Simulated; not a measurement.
# How GaP (F-43m) expands on warming, part 3 of 4

Wanted: α(T), C_P(T) and B(T) of GaP in the quasi-harmonic approximation.

Experimental results on record:
- volume expansion coefficient 15.9 1e-6/K, heat capacity C_P per formula unit 44.2 J/mol/K and bulk modulus 88.7 GPa near room temperature (given in “High-Throughput Prediction of Finite-Temperature Properties using the Quasi-Harmonic Approximation”, 2016, arXiv:1603.06924)

DFT LDA, scalar-relativistic, plane waves, PAW (the session's first sound run).

So far, isothermal bulk modulus at 298 K (GPa): step 5 (the quasi-harmonic study, functional LDA, q-mesh 2×2×2) 86.7. Also gap on the k-mesh (eV): step 2 (a first coarse run) 1.49; step 3 (finding the static equilibrium) 1.43; step 5 1.43.

### Step 6. The quasi-harmonic study, q-mesh 4×4×4

Thermal expansion follows from how the free energy of the vibrations (and of the electrons in a metal) changes with strain, so the program makes strained cells, their phonons and a fit in one run.

The input, input.yaml:

```yaml
crystal:
  lattice:
    - [0.0, 2.6956500659, 2.6956500659]
    - [2.6956500659, 0.0, 2.6956500659]
    - [2.6956500659, 2.6956500659, 0.0]
  atoms:
    - { symbol: Ga, position: [0.0, 0.0, 0.0] }
    - { symbol: P, position: [0.25, 0.25, 0.25] }
kpoints:
  mp_grid: { grid: [8, 8, 8] }
hamiltonian:
  xc: lda
scf:
  occupations: { method: fixed }
output:
  eigenvalues: true
phonons:
  method: dfpt
  qmesh: [4, 4, 4]
  temperatures: { t_max: 800.0, t_step: 50 }
  thermal_expansion: {}
```

Launch:

```sh
$ dft run input.yaml --threads 4 --pin off --max-ram 16384MiB --backend cpu --events-out ev --progress --plain --runs-dir out
```

Numbers of over 12 decimals in the logs are rounded to 6 here.

What it wrote:

```text
[...]
Crystal: 2 atoms, lattice volume = 39.176 Å³
Basis set: ecut = 487.2 eV, 941 PW (Γ), exchange–correlation on 60×60×60 points (8 copies of the dense FFT grid, shifted against one another)
Bands: 13, of which v1, the nominal top of the filled ones, is band 9 counted from 1 (8 counted from 0)
Symmetry: 24 space group operations
[...]
k-points: 29 of 512 (time reversal used)
[...]
SCF iter   1: F=—  HF=-4433.772982 eV  |F-HF|=—  |Δ(HF+E_count)|=         —  Δρ=6.31e-3  dr2=1.57e-2  ethr=1.77e-3  ⟨swp⟩=5.1  Hψ=2011  notcnv=0  defer=51
[...]
SCF iter   8: F=-4433.766926 eV  HF=-4433.766926 eV  |F-HF|=1.82e-12  |Δ(HF+E_count)|=  3.09e-11  Δρ=2.29e-8  dr2=1.08e-13  ethr=1.00e-12  ⟨swp⟩=10.6  Hψ=2614  notcnv=0
SCF 1 converged in 8 iterations: F = -4433.766926 eV  dr2 = 1.08e-13
[...]
relax step   1: F+E_penalty+E_count = -4433.76692598 eV  Δ(F+E_penalty+E_count) = +0.000e0 eV  max|allowed force component| = 2.868e-16 eV/Å  Δτ_max = 0.0000 Å  (8 SCF iters, accepted)
SCF converged after 8 iterations
Free energy (F): -4433.766926 eV
[...]
Internal energy: -4433.766926 eV  (E = F + TS)
E sigma→0 (E₀):  -4433.766926 eV
Fermi energy:    7.260953 eV
[...]
--- Stress (GPa, compression-positive) ---
       -0.011953      -0.000000      -0.000000
       -0.000000      -0.011953       0.000000
        0.000000       0.000000      -0.011953
  P = ⅓ Tr σ = -0.0120 GPa (-0.120 kbar)
--- Band table (eV; the first three rows and the last of 29) ---
  k-point 0: bands = [... 5 lower, -5.5089, 7.2610, 7.2610, 7.2610, 9.1422, 11.0384, 11.0384, 11.0384]
  k-point 1: bands = [... 5 lower, -5.2977, 5.5789, 7.0145, 7.0145, 9.7183, 11.4057, 11.4057, 11.6759]
  k-point 2: bands = [... 5 lower, -4.6977, 3.2509, 6.5574, 6.5574, 9.3630, 11.9246, 11.9246, 13.6082]
  k-point 28: bands = [... 5 lower, -2.2473, 0.4737, 3.4831, 3.6262, 11.8594, 12.1652, 13.2562, 13.3178]
── thermal expansion: 3 new cells, 3 in all ──
thermal expansion: relaxation of cell 2
thermal expansion: relaxation of cell 3
── thermal expansion: 2 new cells, 5 in all ──
thermal expansion: relaxation of cell 4
thermal expansion: lower-state search of cell 4
thermal expansion: phonons of cell 4
thermal expansion: relaxation of cell 5
thermal expansion: phonons of cell 5
── thermal expansion: 5 new cells, 10 in all ──
thermal expansion: relaxation of cell 6
thermal expansion: relaxation of cell 7
thermal expansion: relaxation of cell 8
thermal expansion: relaxation of cell 9
thermal expansion: relaxation of cell 10
thermal expansion: phonons of cell 6
thermal expansion: phonons of cell 7
--- Relaxed structure (1 steps of the walk, 1 accepted, 0 SCFs on fresh bases) ---
  F+E_penalty+E_count = -4433.76692598 eV   max|allowed force component| = 2.868e-16 eV/Å
  atoms:
    - { symbol: Ga, position: [0.0, 0.0, 0.0] }
    - { symbol: P, position: [0.25, 0.25, 0.25] }
--- Thermal expansion: 10 cells in 3 rounds, 0 GPa ---
  no lower state was reached at cell 4
  without vibrations: a 3.81206, b 3.81206, c 3.81206 Å, V 39.1708 Å³, B 90.18 GPa
  at 0 K: a 3.81791, b 3.81791, c 3.81791 Å, V 39.3515 Å³, B 88.83 GPa
  zero-point expansion: a +0.154, b +0.154, c +0.154, V +0.461 %
[...]
0.00    3.81791    3.81791    3.81791    39.3515 |    0.00    0.00    0.00    0.00 |    7.03 |     0.000     0.000 |    88.83    88.83
   100.00    3.81796    3.81796    3.81796    39.3530 |    1.02    1.02    1.02    3.05 |   10.39 |    21.920    21.918 |    88.59    88.60
   200.00    3.81892    3.81892    3.81892    39.3828 |    3.74    3.74    3.74   11.22 |   13.29 |    37.456    37.403 |    87.80    87.92
   298.15    3.82058    3.82058    3.82058    39.4342 |    4.96    4.96    4.96   14.89 |       - |    43.542    43.406 |    86.86    87.13
   350.00    3.82160    3.82160    3.82160    39.4658 |    5.33    5.33    5.33   15.98 |   15.47 |    45.208    45.024 |    86.34    86.69
   450.00    3.82373    3.82373    3.82373    39.5318 |    5.78    5.78    5.78   17.33 |   16.31 |    47.118    46.844 |    85.31    85.81
   550.00    3.82600    3.82600    3.82600    39.6023 |    6.07    6.07    6.07   18.21 |   16.92 |    48.184    47.818 |    84.28    84.93
   650.00    3.82837    3.82837    3.82837    39.6758 |    6.29    6.29    6.29   18.87 |   17.41 |    48.855    48.395 |    83.24    84.03
   750.00    3.83081    3.83081    3.83081    39.7519 |    6.47    6.47    6.47   19.41 |   17.83 |    49.319    48.763 |    82.20    83.14
   800.00    3.83206    3.83206    3.83206    39.7907 |    6.55    6.55    6.55   19.66 |   18.02 |    49.503    48.898 |    81.68    82.69
[...]
vibrations' free energy: its fit passes through its cells
  the electrons' free energy at temperature is not in it: every band gap is over 0.83 eV
  free energies summed between the sampled wave vectors
[...]
band gaps on the cells' k-points are 1.367 to 1.490 eV
```

Wall time 7.1 min (4 threads of Arm Neoverse V1, shared host); peak memory 1.1 GiB.

This step gave:

- volume expansion coefficient at 298 K: 14.89 1e-6/K
- C_P at 298 K: 21.77 J/mol-atom/K
- entropy at 298 K: 25.93 J/mol-atom/K
- isothermal bulk modulus at 298 K: 86.86 GPa
- Grüneisen parameter at 298 K: 0.7077
- volume at 298 K: 19.72 Å³/atom
- principal linear expansion coefficients at 298 K: 4.964, 4.964, 4.964 1e-6/K

Strained cells of the study; zero-point energy where phonons were solved; the pressures are stresses at a fixed cutoff and can carry an offset from the finite basis. Expansion cells, by row:

| cell | \|a\| (Å) | \|b\| (Å) | \|c\| (Å) | V (Å³/atom) | E - E_lowest (meV/atom) | pressure, compression positive (GPa) | gap (eV) | zero-point energy (meV/atom) |
| --- | --- | --- | --- | --- | --- | --- | --- | --- |
| 1 | 3.812 | 3.812 | 3.812 | 19.59 | 0 | -0.025 | 1.431 | - |
| 2 | 3.843 | 3.843 | 3.843 | 20.06 | 3.122 | -2.067 | 1.478 | - |
| 3 | 3.782 | 3.782 | 3.782 | 19.13 | 3.177 | 2.247 | 1.38 | - |
| 4 | 3.812 | 3.812 | 3.812 | 19.59 | 0 | -0.035 | 1.431 | 46.62 |
| 5 | 3.831 | 3.831 | 3.831 | 19.89 | 1.257 | -1.338 | 1.462 | 45.87 |
| 6 | 3.821 | 3.821 | 3.821 | 19.73 | 0.292 | -0.66 | 1.446 | 46.26 |
| 7 | 3.839 | 3.839 | 3.839 | 20.01 | 2.479 | -1.852 | 1.474 | 45.55 |
| 8 | 3.775 | 3.775 | 3.775 | 19.01 | 4.978 | 2.846 | 1.367 | - |
| 9 | 3.793 | 3.793 | 3.793 | 19.3 | 1.208 | 1.359 | 1.4 | - |
| 10 | 3.853 | 3.853 | 3.853 | 20.22 | 5.49 | -2.697 | 1.49 | - |

Quasi-harmonic; a, b, c are the run's own cell vectors. Expansion, by row:

| T (K) | a (Å) | b (Å) | c (Å) | alpha (deg) | beta (deg) | gamma (deg) | cell volume (Å³/cell) | alpha_a (1e-6/K) | alpha_b (1e-6/K) | alpha_c (1e-6/K) | alpha_V (1e-6/K) | C_P (J/mol-atom/K) | C_V (J/mol-atom/K) | S (J/mol-atom/K) | B_T (GPa) | B_S (GPa) | Grueneisen | extrapolation | fit error (1e-6/K) |
| --- | --- | --- | --- | --- | --- | --- | --- | --- | --- | --- | --- | --- | --- | --- | --- | --- | --- | --- | --- |
| 0 | 3.818 | 3.818 | 3.818 | 60 | 60 | 60 | 39.35 | 0 | 0 | 0 | 0 | 0 | 0 | 0 | 88.83 | 88.83 | - | 0 | 0 |
| 50 | 3.818 | 3.818 | 3.818 | 60 | 60 | 60 | 39.35 | -0.15 | -0.15 | -0.15 | -0.44 | 4.775 | 4.775 | 2.155 | 88.8 | 88.8 | -0.096 | 0 | 0 |
| 100 | 3.818 | 3.818 | 3.818 | 60 | 60 | 60 | 39.35 | 1.02 | 1.02 | 1.02 | 3.05 | 10.96 | 10.96 | 7.441 | 88.59 | 88.6 | 0.292 | 0 | 0 |
| 150 | 3.818 | 3.818 | 3.818 | 60 | 60 | 60 | 39.36 | 2.6 | 2.6 | 2.6 | 7.8 | 15.68 | 15.67 | 12.84 | 88.24 | 88.29 | 0.52 | 0 | 0 |
| 200 | 3.819 | 3.819 | 3.819 | 60 | 60 | 60 | 39.38 | 3.74 | 3.74 | 3.74 | 11.22 | 18.73 | 18.7 | 17.8 | 87.8 | 87.92 | 0.625 | 0 | 0.01 |
| 250 | 3.82 | 3.82 | 3.82 | 60 | 60 | 60 | 39.41 | 4.48 | 4.48 | 4.48 | 13.45 | 20.61 | 20.56 | 22.2 | 87.33 | 87.53 | 0.678 | 0 | 0.01 |
| 298.1 | 3.821 | 3.821 | 3.821 | 60 | 60 | 60 | 39.43 | 4.96 | 4.96 | 4.96 | 14.89 | 21.77 | 21.7 | 25.93 | 86.86 | 87.13 | 0.708 | 0 | 0.01 |
| 300 | 3.821 | 3.821 | 3.821 | 60 | 60 | 60 | 39.44 | 4.98 | 4.98 | 4.98 | 14.94 | 21.81 | 21.74 | 26.07 | 86.84 | 87.11 | 0.709 | 0 | 0.01 |
| 350 | 3.822 | 3.822 | 3.822 | 60 | 60 | 60 | 39.47 | 5.33 | 5.33 | 5.33 | 15.98 | 22.6 | 22.51 | 29.5 | 86.34 | 86.69 | 0.728 | 0 | 0.01 |
| 400 | 3.823 | 3.823 | 3.823 | 60 | 60 | 60 | 39.5 | 5.58 | 5.58 | 5.58 | 16.74 | 23.16 | 23.04 | 32.55 | 85.83 | 86.25 | 0.742 | 0 | 0.01 |
| 450 | 3.824 | 3.824 | 3.824 | 60 | 60 | 60 | 39.53 | 5.78 | 5.78 | 5.78 | 17.33 | 23.56 | 23.42 | 35.3 | 85.31 | 85.81 | 0.752 | 0 | 0.01 |
| 500 | 3.825 | 3.825 | 3.825 | 60 | 60 | 60 | 39.57 | 5.94 | 5.94 | 5.94 | 17.81 | 23.86 | 23.7 | 37.8 | 84.8 | 85.37 | 0.759 | 0 | 0.01 |
| 550 | 3.826 | 3.826 | 3.826 | 60 | 60 | 60 | 39.6 | 6.07 | 6.07 | 6.07 | 18.21 | 24.09 | 23.91 | 40.09 | 84.28 | 84.93 | 0.766 | 0 | 0.01 |
| 600 | 3.827 | 3.827 | 3.827 | 60 | 60 | 60 | 39.64 | 6.19 | 6.19 | 6.19 | 18.56 | 24.28 | 24.07 | 42.19 | 83.76 | 84.48 | 0.771 | 0 | 0.01 |
| 650 | 3.828 | 3.828 | 3.828 | 60 | 60 | 60 | 39.68 | 6.29 | 6.29 | 6.29 | 18.87 | 24.43 | 24.2 | 44.14 | 83.24 | 84.03 | 0.776 | 0 | 0.01 |
| 700 | 3.83 | 3.83 | 3.83 | 60 | 60 | 60 | 39.71 | 6.38 | 6.38 | 6.38 | 19.15 | 24.55 | 24.3 | 45.96 | 82.72 | 83.58 | 0.78 | 0 | 0.02 |
| 750 | 3.831 | 3.831 | 3.831 | 60 | 60 | 60 | 39.75 | 6.47 | 6.47 | 6.47 | 19.41 | 24.66 | 24.38 | 47.65 | 82.2 | 83.14 | 0.783 | 0 | 0.03 |
| 800 | 3.832 | 3.832 | 3.832 | 60 | 60 | 60 | 39.79 | 6.55 | 6.55 | 6.55 | 19.66 | 24.75 | 24.45 | 49.25 | 81.68 | 82.69 | 0.787 | 0 | 0.04 |

The expansion coefficient by temperature; values in 1e-6/K:

| temperature (K) | volume | principal 1 |
| --- | --- | --- |
| 0 | 0 | 0 |
| 50 | -0.44 | -0.15 |
| 100 | 3.05 | 1.02 |
| 150 | 7.8 | 2.6 |
| 200 | 11.2 | 3.74 |
| 250 | 13.4 | 4.48 |
| 298 | 14.9 | 4.96 |
| 300 | 14.9 | 4.98 |
| 350 | 16.0 | 5.33 |
| 400 | 16.7 | 5.58 |
| 450 | 17.3 | 5.78 |
| 500 | 17.8 | 5.94 |
| 550 | 18.2 | 6.07 |
| 600 | 18.6 | 6.19 |
| 650 | 18.9 | 6.29 |
| 700 | 19.1 | 6.38 |
| 750 | 19.4 | 6.47 |
| 800 | 19.7 | 6.55 |

Changing the q-mesh (2×2×2 → 4×4×4) takes the volume expansion at 298 K from 11.3 to 14.9 × 10⁻⁶/K and B_T from 86.7 to 86.9 GPa.

### Step 7. A new level, relaxed again

The functional, the potentials or the cutoff change, so the crystal is relaxed again at the new setting.

This step: DFT PBE, scalar-relativistic, plane waves, PAW.

input.yaml, the sections that differ from step 6:

```yaml
hamiltonian:
  xc: pbe
output:
  forces: true
  stress: true
  eigenvalues: true
relax:
  adjacent_minimum: "off"
  f_tol: 0.001
  max_steps: 60
  cell: { stress_tol: 0.01 }
# crystal, kpoints, scf: as in step 6
# phonons: removed
```

Total energies of two functionals don't compare.

What it wrote:

```text
[...]
Crystal: 2 atoms, lattice volume = 39.176 Å³
Basis set: ecut = 420 eV, 749 PW (Γ), exchange–correlation on 54×54×54 points (8 copies of the dense FFT grid, shifted against one another)
Bands: 13, of which v1, the nominal top of the filled ones, is band 9 counted from 1 (8 counted from 0)
Symmetry: 24 space group operations
[...]
k-points: 29 of 512 (time reversal used)
[...]
SCF iter   1: F=—  HF=-4539.516387 eV  |F-HF|=—  |Δ(HF+E_count)|=         —  Δρ=1.55e-3  dr2=1.23e-3  ethr=1.77e-3  ⟨swp⟩=5.0  Hψ=2001  notcnv=0  defer=50
[...]
SCF iter   6: F=-4539.515235 eV  HF=-4539.515235 eV  |F-HF|=3.54e-8  |Δ(HF+E_count)|=   4.34e-7  Δρ=1.74e-5  dr2=6.24e-8  ethr=5.56e-10  ⟨swp⟩=9.2  Hψ=2366  notcnv=0
SCF 1 converged in 6 iterations: F = -4539.515235 eV  dr2 = 6.24e-8
[...]
relax step   1: F+E_penalty+E_count = -4539.51523526 eV  Δ(F+E_penalty+E_count) = +0.000e0 eV  max|allowed force component| = 2.591e-16 eV/Å  Δτ_max = 0.0000 Å  P = +5.600 GPa  Ω = 39.176 Å³  (6 SCF iters, dr2 threshold 1.00e-7 eV, accepted)
Crystal: 2 atoms, lattice volume = 40.864 Å³
Basis set: ecut = 420 eV, 821 PW (Γ), exchange–correlation on 54×54×54 points (8 copies of the dense FFT grid, shifted against one another)
[...]
SCF iter   6: F=-4539.552398 eV  HF=-4539.552398 eV  |F-HF|=2.84e-9  |Δ(HF+E_count)|=   4.11e-7  Δρ=1.96e-6  dr2=1.30e-9  ethr=1.11e-9  ⟨swp⟩=8.8  Hψ=2339  notcnv=0
SCF 2 converged in 6 iterations: F = -4539.552398 eV  dr2 = 1.30e-9
relax step   2: F+E_penalty+E_count = -4539.55239771 eV  Δ(F+E_penalty+E_count) = -3.716e-2 eV  max|allowed force component| = 8.789e-17 eV/Å  Δτ_max = 0.0000 Å  P = +1.688 GPa  Ω = 40.864 Å³  energy of the carried Pulay correction = -4.663e-4 eV  (6 SCF iters, dr2 threshold 2.00e-7 eV, accepted)
Crystal: 2 atoms, lattice volume = 41.638 Å³
Basis set: ecut = 420 eV, 869 PW (Γ), exchange–correlation on 54×54×54 points (8 copies of the dense FFT grid, shifted against one another)
[...]
SCF iter   5: F=-4539.556599 eV  HF=-4539.556599 eV  |F-HF|=6.43e-8  |Δ(HF+E_count)|=   3.45e-8  Δρ=1.28e-5  dr2=4.51e-8  ethr=1.11e-9  ⟨swp⟩=8.4  Hψ=2557  notcnv=0
SCF 3 converged in 5 iterations: F = -4539.556599 eV  dr2 = 4.51e-8
relax step   3: F+E_penalty+E_count = -4539.55659895 eV  Δ(F+E_penalty+E_count) = -4.201e-3 eV  max|allowed force component| = 4.163e-17 eV/Å  Δτ_max = 0.0000 Å  P = +0.163 GPa  Ω = 41.638 Å³  energy of the carried Pulay correction = -6.735e-4 eV  (5 SCF iters, dr2 threshold 2.00e-7 eV, accepted)
[...]
relax step   4: F+E_penalty+E_count = -4539.55662147 eV  Δ(F+E_penalty+E_count) = -2.252e-5 eV  max|allowed force component| = 4.279e-17 eV/Å  Δτ_max = 0.0000 Å  P = +0.006 GPa  Ω = 41.722 Å³  energy of the carried Pulay correction = -6.960e-4 eV  (4 SCF iters, dr2 threshold 6.67e-8 eV, accepted)
[...]
relax step   5: F+E_penalty+E_count = -4539.55739445 eV  Δ(F+E_penalty+E_count) = -7.730e-4 eV  max|allowed force component| = 6.014e-17 eV/Å  Δτ_max = 0.0000 Å  P = +0.017 GPa  Ω = 41.722 Å³  stress off target by 1.72e-2 GPa  SCF on the basis re-selected at this cell (its energy is not comparable with the rows above)  (7 SCF iters)
[...]
relax step   6: F+E_penalty+E_count = -4539.55739272 eV  Δ(F+E_penalty+E_count) = +1.730e-6 eV  max|allowed force component| = 2.891e-17 eV/Å  Δτ_max = 0.0000 Å  P = +0.000 GPa  Ω = 41.732 Å³  energy of the carried Pulay correction = -2.230e-6 eV  (4 SCF iters, dr2 threshold 7.39e-10 eV, accepted)
[...]
SCF iter   6: F=-4539.557393 eV  HF=-4539.557393 eV  |F-HF|=9.09e-13  |Δ(HF+E_count)|=  9.09e-13  Δρ=7.07e-9  dr2=2.06e-14  ethr=1.00e-12  ⟨swp⟩=5.0  Hψ=1299  notcnv=0
SCF 7 converged in 6 iterations: F = -4539.557393 eV  dr2 = 2.06e-14
relax step   7: F+E_penalty+E_count = -4539.55739272 eV  Δ(F+E_penalty+E_count) = +7.276e-12 eV  max|allowed force component| = 6.245e-17 eV/Å  Δτ_max = 0.0000 Å  P = +0.000 GPa  Ω = 41.732 Å³  stress off target by 1.63e-4 GPa  SCF on the basis re-selected at this cell (its energy is not comparable with the rows above)  (6 SCF iters)
[...]
SCF converged after 6 iterations
Free energy (F): -4539.557393 eV
[...]
Internal energy: -4539.557393 eV  (E = F + TS)
E sigma→0 (E₀):  -4539.557393 eV
Fermi energy:    6.707101 eV
[...]
--- Stress (GPa, compression-positive) ---
        0.000163      -0.000000      -0.000000
       -0.000000       0.000163       0.000000
       -0.000000       0.000000       0.000163
  P = ⅓ Tr σ = 0.0002 GPa (0.002 kbar)
--- Band table (eV; the first three rows and the last of 29) ---
  k-point 0: bands = [... 5 lower, -5.5602, 6.7071, 6.7071, 6.7071, 8.2855, 10.5991, 10.5991, 10.5991]
  k-point 1: bands = [... 5 lower, -5.3658, 5.0824, 6.4885, 6.4885, 8.9897, 10.9349, 10.9349, 11.1097]
  k-point 2: bands = [... 5 lower, -4.8155, 2.8976, 6.0731, 6.0731, 8.7582, 11.4307, 11.4307, 12.8997]
  k-point 28: bands = [... 5 lower, -2.6519, 0.2884, 3.2742, 3.4317, 11.4014, 11.4366, 12.7194, 12.8572]
--- Relaxed structure (5 steps of the walk, 5 accepted, 2 SCFs on fresh bases) ---
[...]
cell:  # Å, volume = 41.7316 Å³
    - [0, 2.753034, 2.753034]
    - [2.753034, 0, 2.753034]
    - [2.753034, 2.753034, 0]
  atoms:
    - { symbol: Ga, position: [0, 0, 0] }
    - { symbol: P, position: [0.250000, 0.250000, 0.250000] }
```

Wall time 4.1 s (4 threads); peak memory 0.33 GiB.

[end of part 3 of 4]

[Logs are printed without paths, hosts, clocks, repeated set-up lines and the standing remarks that a program may print on its own settings, such as how far it seeks lower states.]

[Hosts, paths, dates, database ids (printed as entryN), source tags and the programs' standing remarks are cut or masked in the printed files.]

[A step with changed settings may run another functional than the one named; its input shows which.]
